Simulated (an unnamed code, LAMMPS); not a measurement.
## A ladder of settings on amorphous poly(p-phenylene) (as short chains C38H30) at 300 K (136 atoms)

Aim: see how far forces, energy, pressure and gap of amorphous poly(p-phenylene) (as short chains C38H30) at 300 K (136 atoms) move when the settings change, and what each change costs. A setting counts as converged where the r.m.s. difference of forces stays under 1 % of the r.m.s. force.

Main program and level: unnamed code; Kohn-Sham DFT, PBE+D4, PAW (set soft_2), plane waves.

Report form: the programs' logs are mostly left out.

### Step 1. Starting point

The cell holds 136 atoms: 76 C and 60 H. Its edges and angles: a = 11.044 Å, b = 11.044 Å, c = 11.044 Å, α = 90.0°, β = 90.0°, γ = 90.0°. 2 poly(p-phenylene) chains of 6 units with methyl end groups placed at random, at 1.2 g/cm³; overlaps pushed apart, then 20 ps at 800 K with MMFF94 bonds, angles, torsions, charges and radii (Halgren, J. Comput. Chem. 17, 490 (1996)) in harmonic and 12-6 forms. Snapshot after 30 ps at 300 K and fixed volume.

What the set-up can't give: The network of contacts between molecules at the start is that of the classical potential that made the cell, and needn't be the one that DFT or experiment would give. The density was typed from a rule of thumb and may lie off the real one at this temperature. Only the Γ point is sampled in the main run, in a cell whose shortest periodic width is 11 Å.

### Step 2. The classical run that made the cell

A classical potential supplies the starting structure, since it reaches far longer times than DFT.

This step: classical MD, MMFF94 bonds, angles, torsions, charges and radii (Halgren, J. Comput. Chem. 17, 490 (1996)) in harmonic and 12-6 forms; charges of ions scaled by 0.8 (LAMMPS 22 Jul 2025 - Update 4).

File in.lmp:

```
# amorphous poly(p-phenylene)
units real
atom_style full
boundary p p p
bond_style harmonic
angle_style harmonic
dihedral_style opls
improper_style harmonic
special_bonds lj 0 0 0.5 coul 0 0 0.75
read_data data.lmp
neigh_modify delay 0 every 1 check yes one 4000
comm_modify cutoff 12.0
timestep 0.5
thermo_style custom step time temp pe press density
thermo_modify norm yes
# push overlapping molecules apart
pair_style soft 2.6
pair_coeff * * 0.0
variable a equal ramp(1,60)
fix ad all adapt 1 pair soft a * * v_a
velocity all create 800 60714 mom yes dist gaussian
fix lim all nve/limit 0.03
fix lan all langevin 800 800 50 60715 zero yes
thermo 1000
run 3000 post no
unfix ad
pair_style lj/cut/coul/long 9.0
pair_modify mix arithmetic tail yes
pair_coeff 1 1 0.0678 3.3680   # C
pair_coeff 2 2 0.0678 3.5860   # C
pair_coeff 3 3 0.0216 2.5400   # H
kspace_style pppm 1.0e-4
thermo 100
minimize 1e-5 1e-3 300 3000
# [... 15 lines left out ...]
compute msd all msd com yes
thermo 7500
fix md all nvt temp 300 300 100
run 30000 post no
print "== T300: mean square displacement over the hold $(c_msd[4]:%.2f) A^2"
unfix md
uncompute msd
write_dump all custom T300.dump id type xs ys zs modify sort id
```

Command:

```console
> lmp -in in.lmp -log none -nocite
```

The input also reads data.lmp (atoms, bonds and types; not printed here).

### Step 3. Plane-wave single point

This run is the reference for what follows, at a cutoff of 420 eV.

File input.yaml:

```yaml
crystal:
  lattice:
    - [11.04351, 0.0, 0.0]
    - [0.0, 11.04351, 0.0]
    - [0.0, 0.0, 11.04351]
  atoms:
    - { symbol: C, position: [0.5579, 0.98335, 0.88377] }
    - { symbol: C, position: [0.48773, 0.08316, 0.93715] }
    - { symbol: C, position: [0.38007, 0.05723, 0.99801] }
    - { symbol: C, position: [0.31034, 0.15463, 0.02521] }
    - { symbol: C, position: [0.33856, 0.27557, 0.00148] }
    - { symbol: C, position: [0.45295, 0.29079, 0.95666] }
    - { symbol: C, position: [0.52849, 0.19683, 0.91554] }
    - { symbol: C, position: [0.25702, 0.37111, 0.03444] }
    - { symbol: C, position: [0.22648, 0.38503, 0.15232] }
    - { symbol: C, position: [0.13066, 0.4608, 0.18062] }
    - { symbol: C, position: [0.06933, 0.52822, 0.09518] }
    - { symbol: C, position: [0.11466, 0.52204, 0.97628] }
    - { symbol: C, position: [0.20885, 0.44921, 0.94856] }
    - { symbol: C, position: [0.95197, 0.58092, 0.12185] }
    - { symbol: C, position: [0.86972, 0.58825, 0.02685] }
    - { symbol: C, position: [0.75734, 0.63627, 0.03244] }
    - { symbol: C, position: [0.71254, 0.66869, 0.14791] }
    - { symbol: C, position: [0.78736, 0.64509, 0.25163] }
    - { symbol: C, position: [0.90735, 0.60341, 0.23816] }
    - { symbol: C, position: [0.59416, 0.71551, 0.17775] }
    - { symbol: C, position: [0.49296, 0.68032, 0.11291] }
    - { symbol: C, position: [0.37867, 0.73378, 0.13379] }
    - { symbol: C, position: [0.36354, 0.80938, 0.23225] }
    - { symbol: C, position: [0.4649, 0.84033, 0.30083] }
    - { symbol: C, position: [0.57569, 0.79607, 0.27514] }
    - { symbol: C, position: [0.24876, 0.87409, 0.24901] }
    - { symbol: C, position: [0.13926, 0.82741, 0.19638] }
    - { symbol: C, position: [0.02903, 0.88597, 0.19901] }
    - { symbol: C, position: [0.02064, 0.00049, 0.2598] }
    - { symbol: C, position: [0.13175, 0.05199, 0.29666] }
    - { symbol: C, position: [0.2422, 0.98934, 0.3033] }
    - { symbol: C, position: [0.91291, 0.07153, 0.25314] }
    [... 98 atom lines left out ...]
    - { symbol: H, position: [0.21894, 0.49874, 0.6546] }
    - { symbol: H, position: [0.92233, 0.30866, 0.49504] }
    - { symbol: H, position: [0.79823, 0.49546, 0.48321] }
    - { symbol: H, position: [0.19598, 0.30829, 0.45595] }
    - { symbol: H, position: [0.11546, 0.20468, 0.54755] }
    - { symbol: H, position: [0.24651, 0.30128, 0.59808] }
kpoints:
  mp_grid: { grid: [1, 1, 1] }
hamiltonian:
  xc: pbe
  dispersion: d4
scf:
  occupations: { method: fixed }
output:
  forces: true
  stress: true
  populations: true
  dos:
    method: { smearing: { sigma: 0.08 } }
    de: 0.1
    projected: { site_lists: { C: [C], H: [H] } }
  eigenvalues: true
  write_density: true
  write_potential: true
  volumetric_format: npy
  elf: true
```

Command:

```console
> dft run input.yaml --threads 4 --pin off --max-ram 8192MiB --backend cpu --events-out ev --progress --plain --runs-dir out
```

Run time: 25 s. Hardware: 4 threads of Arm Neoverse V1, shared host; peak memory 1.4 GiB.

Read from the output:

```
free energy                                      : -20029.8520 eV
free energy per atom                             : -147.2783 eV/atom
SCF cycles                                       : 9
pressure                                         : 4.631 GPa
r.m.s. force component                           : 0.9934 eV/Å
longest force                                    : 4.584 eV/Å
Fermi energy                                     : 0.9964 eV
gap (highest filled to lowest empty level) : 2.525 eV
spilling of the projection                       : 0.0116
```

The r.m.s. force component of 0.99 eV/Å and the pressure of 4.6 GPa set the scale for the differences below.

### Step 4. Dispersion D3(BJ)

One dispersion term is swapped for another; the reference holds D4. Such a term doesn't depend on the density, so the levels stay.

This step: Kohn-Sham DFT, PBE+D3(BJ), PAW (set soft_2), plane waves (unnamed code).

Changes to input.yaml since step 3:

```diff
@@ -11,3 +11,3 @@
   xc: pbe
-  dispersion: d4
+  dispersion: d3bj
 scf:
@@ -23,5 +23 @@
   eigenvalues: true
-  write_density: true
-  write_potential: true
-  volumetric_format: npy
-  elf: true
```

The job ended after 21 s (4 threads; peak memory 1.4 GiB).

Forces differ from the reference by 14 meV/Å r.m.s., 1.4 % of their size; the pressure by +0.12 GPa.

### Step 5. Cutoff 300 eV

A lower cutoff means fewer plane waves; the question is what that does to the forces. It goes from 420 to 300 eV.

This step: Kohn-Sham DFT, PBE+D4, PAW (set soft_2), plane waves (unnamed code).

input.yaml, the sections that differ from step 4:

```yaml
hamiltonian:
  xc: pbe
  dispersion: d4
output:
  forces: true
  stress: true
  populations: true
  dos:
    method: { smearing: { sigma: 0.1 } }
    de: 0.1
    projected: { site_lists: { C: [C], H: [H] } }
  eigenvalues: true
basis:
  ecutwfc: "300 eV"
# crystal, kpoints, scf: as in step 4
```

Wall time 16 s (4 threads); peak memory 1 GiB.

The program notes that the cutoff lies under the one recommended for these potentials.

Forces differ from the reference by 64 meV/Å r.m.s., 6.4 % of their size, far over a tolerance of 1 %; the energy by +87 meV/atom, the pressure by +1.2 GPa and the gap by +0.0052 eV. The setting is coarser than the default on purpose.

### Step 6. Own harder PAW set (820 eV)

The potentials are swapped, which tests an error that a higher cutoff doesn't remove. Both sets freeze the same number of core electrons. Besides, the cutoff goes from 420 to 820 eV.

This step: Kohn-Sham DFT, PBE+D4, PAW (dft set), plane waves (unnamed code).

input.yaml, the sections that differ from step 5:

```yaml
hamiltonian:
  xc: pbe
  dispersion: d4
  pseudopotentials: { kind: paw, source: dft }
output:
  forces: true
  stress: true
  populations: true
  dos:
    method: { smearing: { sigma: 0.08 } }
    de: 0.1
    projected: { site_lists: { C: [C], H: [H] } }
  eigenvalues: true
# crystal, kpoints, scf: as in step 5
# basis: removed
```

Run time: 64 s. Hardware: 4 threads; peak memory 3.4 GiB.

Keys that differ from the reference: hamiltonian.pseudopotentials.kind = "paw" and hamiltonian.pseudopotentials.source = "dft".

Forces differ from the reference by 4.1 meV/Å r.m.s., 0.42 % of their size; the pressure by -0.031 GPa. It took 64 s and 11 cycles; the reference's time can't be set against it, since the two runs asked for unlike analyses.

### Step 7. Cutoff 500 eV

The basis is enlarged, to see how much basis error the reference still holds. It goes from 420 to 500 eV.

This step: Kohn-Sham DFT, PBE+D4, PAW (set soft_2), plane waves (unnamed code).

Changes to input.yaml since step 6:

```diff
@@ -12,3 +12,2 @@
   dispersion: d4
-  pseudopotentials: { kind: paw, source: dft }
 scf:
@@ -24 +23,3 @@
   eigenvalues: true
+basis:
+  ecutwfc: "500 eV"
```

It took 29 s on 4 threads; peak memory 1.8 GiB.

Forces differ from the reference by 3.8 meV/Å r.m.s., 0.38 % of their size, within a tolerance of 1 %; the energy by -2.6 meV/atom.

### Step 8. Functional RPBE+D4

This functional strengthens the gradient correction of exchange, which tends to weaken binding against PBE. Besides, the parameters of the dispersion term change with the functional.

This step: Kohn-Sham DFT, RPBE+D4, PAW (set soft_2), plane waves (unnamed code).

input.yaml, the sections that differ from step 7:

```yaml
hamiltonian:
  xc: rpbe
  dispersion: d4
output:
  forces: true
  stress: true
  populations: intrinsic
  dos:
    method: { smearing: { sigma: 0.15 } }
    de: 0.1
    projected: { site_lists: { C: [C], H: [H] } }
  eigenvalues: true
# crystal, kpoints, scf: as in step 7
# basis: removed
```

Elapsed: 24 s, on 4 threads; peak memory 1.4 GiB; 92 s of CPU time.

Forces differ from the reference by 68 meV/Å r.m.s., 6.8 % of their size; the pressure by +0.45 GPa and the gap by +0.021 eV.

### Step 9. K-mesh 2×2×2

A denser mesh tests the sampling of the Brillouin zone.

This step: Kohn-Sham DFT, PBE+D4, PAW (set soft_2), plane waves (unnamed code).

input.yaml, the sections that differ from step 8:

```yaml
kpoints:
  mp_grid: { grid: [2, 2, 2] }
hamiltonian:
  xc: pbe
  dispersion: d4
output:
  forces: true
  stress: true
  populations: true
  dos:
    method: { smearing: { sigma: 0.08 } }
    de: 0.1
    projected: { site_lists: { C: [C], H: [H] } }
  eigenvalues: true
# crystal, scf: as in step 8
```

Elapsed: 3.4 min, on 4 threads; peak memory 5.6 GiB.

The program notes that it cut back its work space to fit the memory limit.

Forces differ from the reference by 6.5 meV/Å r.m.s., 0.65 % of their size, within a tolerance of 1 %; the gap by -0.10 eV. It took 3.4 min and 9 cycles; the reference's time can't be set against it, since the two runs asked for unlike analyses.

### Step 10. Functional HSE06+D4

HSE06 mixes in a quarter of exact exchange at short range, which counters self-interaction, at a higher cost. Besides, the parameters of the dispersion term change with the functional.

This step: Kohn-Sham DFT, HSE06+D4, PAW (set soft_2), plane waves (unnamed code).

input.yaml, the sections that differ from step 9:

```yaml
kpoints:
  mp_grid: { grid: [1, 1, 1] }
hamiltonian:
  xc: hse06
  dispersion: d4
output:
  forces: true
  stress: true
  populations: true
  dos:
    method: { smearing: { sigma: 0.15 } }
    de: 0.1
    projected: { site_lists: { C: [C], H: [H] } }
  eigenvalues: true
# crystal, scf: as in step 9
```

It took 5.1 min on 4 threads; peak memory 3.4 GiB.

The program notes that the exchange threshold is loose for the stress and the SCF threshold is loose for the stress.

Forces differ from the reference by 145 meV/Å r.m.s., 15 % of their size; the pressure by -2.8 GPa and the gap by +0.75 eV. It took 5.1 min and 17 cycles; the reference's time can't be set against it, since the two runs asked for unlike analyses.

Read from the output:

```
free energy                                      : -20031.3464 eV
free energy per atom                             : -147.2893 eV/atom
SCF cycles                                       : 17
pressure                                         : 1.875 GPa
r.m.s. force component                           : 1.006 eV/Å
longest force                                    : 4.604 eV/Å
Fermi energy                                     : 0.5668 eV
gap (highest filled to lowest empty level) : 3.279 eV
spilling of the projection                       : 0.01187
```

Length of the force by element and coordination:

```tsv
element	coordination	atoms	mean length of the force (eV/Å)	spread	least	most
C	all	76	1.93	0.896	0.501	4.60
C	3	72	1.94	0.913	0.501	4.60
C	4	4	1.73	0.463	1.09	2.24
H	all	60	0.976	0.465	0.209	2.05
```

Löwdin charges by element and coordination (they lack the spilled electrons, 0.032 e an atom on average):

```tsv
element	coordination	atoms	mean charge (e)	spread	least	most
C	all	76	-0.0935	0.116	-0.461	0.0817
C	3	72	-0.0735	0.0814	-0.158	0.0817
C	4	4	-0.453	0.0049	-0.461	-0.447
H	all	60	0.190	0.0119	0.163	0.209
```

States in the cell by windows of 1 eV, zero at the Fermi level; the larger projections on atomic orbitals stand beside the total:

```tsv
from (eV)	to (eV)	total	C p	H s
-10	-9	9.2	6.6	1.8
-9	-8	12.5	8.9	2.0
-8	-7	23.3	18.2	3.2
-7	-6	45.0	32.0	9.7
-6	-5	31.9	25.5	5.5
-5	-4	35.6	28.9	6.1
-4	-3	31.2	24.8	6.0
-3	-2	9.1	8.6	0.4
-2	-1	27.5	27.1	0.3
-1	0	10.5	10.2	0.2
0	1	1.2	1.2	0.0
1	3	0.0	0.0	0.0
3	4	7.4	6.9	0.1
4	5	24.4	21.3	0.6
```

With fixed occupations the program's Fermi level is the highest filled level; weight inside the gap is the broadening of levels at its edges.

Between -20 and -10 eV lie 127 more states.

The levels nearest the highest filled one (over half full), pooled over k-points and spins:

```tsv
level less the highest filled one (eV)	occupation
-0.961	2
-0.862	2
-0.578	2
-0.452	2
-0.152	2
0	2
3.28	0
3.41	0
3.80	0
3.93	0
4.20	0
4.29	0
```

### Step 11. Support functions low

With localised support functions most steps grow linearly with size, though the diagonalisation grows faster unless the density matrix is cut; this run measures error and cost at this size.

This step: Kohn-Sham DFT, PBE+D4, PAW (set soft_2), localised support functions (low) (unnamed code).

Changes to input.yaml since step 10:

```diff
@@ -10,3 +10,3 @@
 hamiltonian:
-  xc: hse06
+  xc: pbe
   dispersion: d4
@@ -14,2 +14,4 @@
   occupations: { method: fixed }
+  eigensolver: { kind: { support_functions: { accuracy: low } } }
+  max_iter: 150
 output:
```

Wall time 1.7 min (4 threads); peak memory 2 GiB.

The program notes that the band table was not solved further than the SCF left it and it switched symmetry off.

Keys that differ from the reference: support_functions.accuracy = "low" and scf.max_iter = 150.

Forces differ from the reference by 4.7 meV/Å r.m.s., 0.48 % of their size, within a tolerance of 1 %; the energy by -3.6 meV/atom and the pressure by -0.026 GPa. It took 1.7 min and 10 cycles; the reference's time can't be set against it, since the two runs asked for unlike analyses.

### Step 12. Another setting: basis.precision = "f64" and scf.eigensolver.kind = "davidson"

Changed here: basis.precision = "f64" and scf.eigensolver.kind = "davidson".

This step: Kohn-Sham DFT, PBE+D4, PAW (set soft_2), plane waves (unnamed code).

input.yaml, the sections that differ from step 11:

```yaml
scf:
  occupations: { method: fixed }
  eigensolver: { kind: davidson }
output:
  forces: true
  stress: true
  populations: true
  dos:
    method: { smearing: { sigma: 0.1 } }
    de: 0.1
    projected: { site_lists: { C: [C], H: [H] } }
  eigenvalues: true
basis:
  precision: f64
# crystal, kpoints, hamiltonian: as in step 11
```

Wall time 53 s (4 threads); peak memory 1.5 GiB; 3.3 min of CPU time.

Forces differ from the reference by 0.011 meV/Å r.m.s., 0.0011 % of their size, well within a tolerance of 1 %. It took 53 s and 9 cycles; the reference's time can't be set against it, since the two runs asked for unlike analyses.

### Step 13. All settings compared

Each row is set against the plane-wave reference (Kohn-Sham DFT, PBE+D4, PAW (set soft_2), plane waves; r.m.s. force component 0.993 eV/Å). Energies are set beside the reference only for runs with its functional, potentials and electron count. The program adds a Pulay correction for the finite basis to its stress, so pressure follows the cutoff otherwise than in a code without one. Times are for 4 threads of Arm Neoverse V1, shared host. The reference's time includes ELF and grids, which some other runs skip.

```tsv
run	Δ force, r.m.s. (meV/Å)	share of r.m.s. force (%)	Δ energy (meV/atom)	Δ pressure (GPa)	Δ gap (eV)	cycles	time	host memory (GiB)
reference	-	-	-	-	-	9	25 s	1.4
dispersion D3(BJ)	13.9	1.40	-	0.115	0	9	21 s	1.4
cutoff 300 eV	63.9	6.43	87.3	1.15	0.0052	9	16 s	1.0
own harder PAW set (820 eV)	4.13	0.416	-	-0.0309	-0.0014	11	64 s	3.4
cutoff 500 eV	3.82	0.384	-2.55	-0.0105	-2.0e-4	9	29 s	1.8
functional RPBE+D4	67.8	6.82	-	0.448	0.0205	9	24 s	1.4
k-mesh 2×2×2	6.48	0.652	-0.0081	0.0058	-0.105	9	3.4 min	5.6
functional HSE06+D4	145	14.6	-	-2.76	0.754	17	5.1 min	3.4
support functions low	4.74	0.477	-3.58	-0.0256	1.0e-4	10	1.7 min	2.0
basis.precision = "f64" and scf.eigensolver.kind = "davidson"	0.011	0.0011	0	0	0	9	53 s	1.5
```

(Part 1 of 2 ends here.)

[Logs are printed without paths, hosts, clocks, repeated set-up lines and the standing remarks that a program may print on its own settings, such as how far it seeks lower states.]

[Hosts, paths, dates, database ids (printed as entryN), source tags and the programs' standing remarks are cut or masked in the printed files.]

[The MMFF94 radii named for the starting cell were scaled by 0.96; in molecules described by MMFF94, hydrogen bound to N, O or S took a small fixed 12-6 site in their place.]
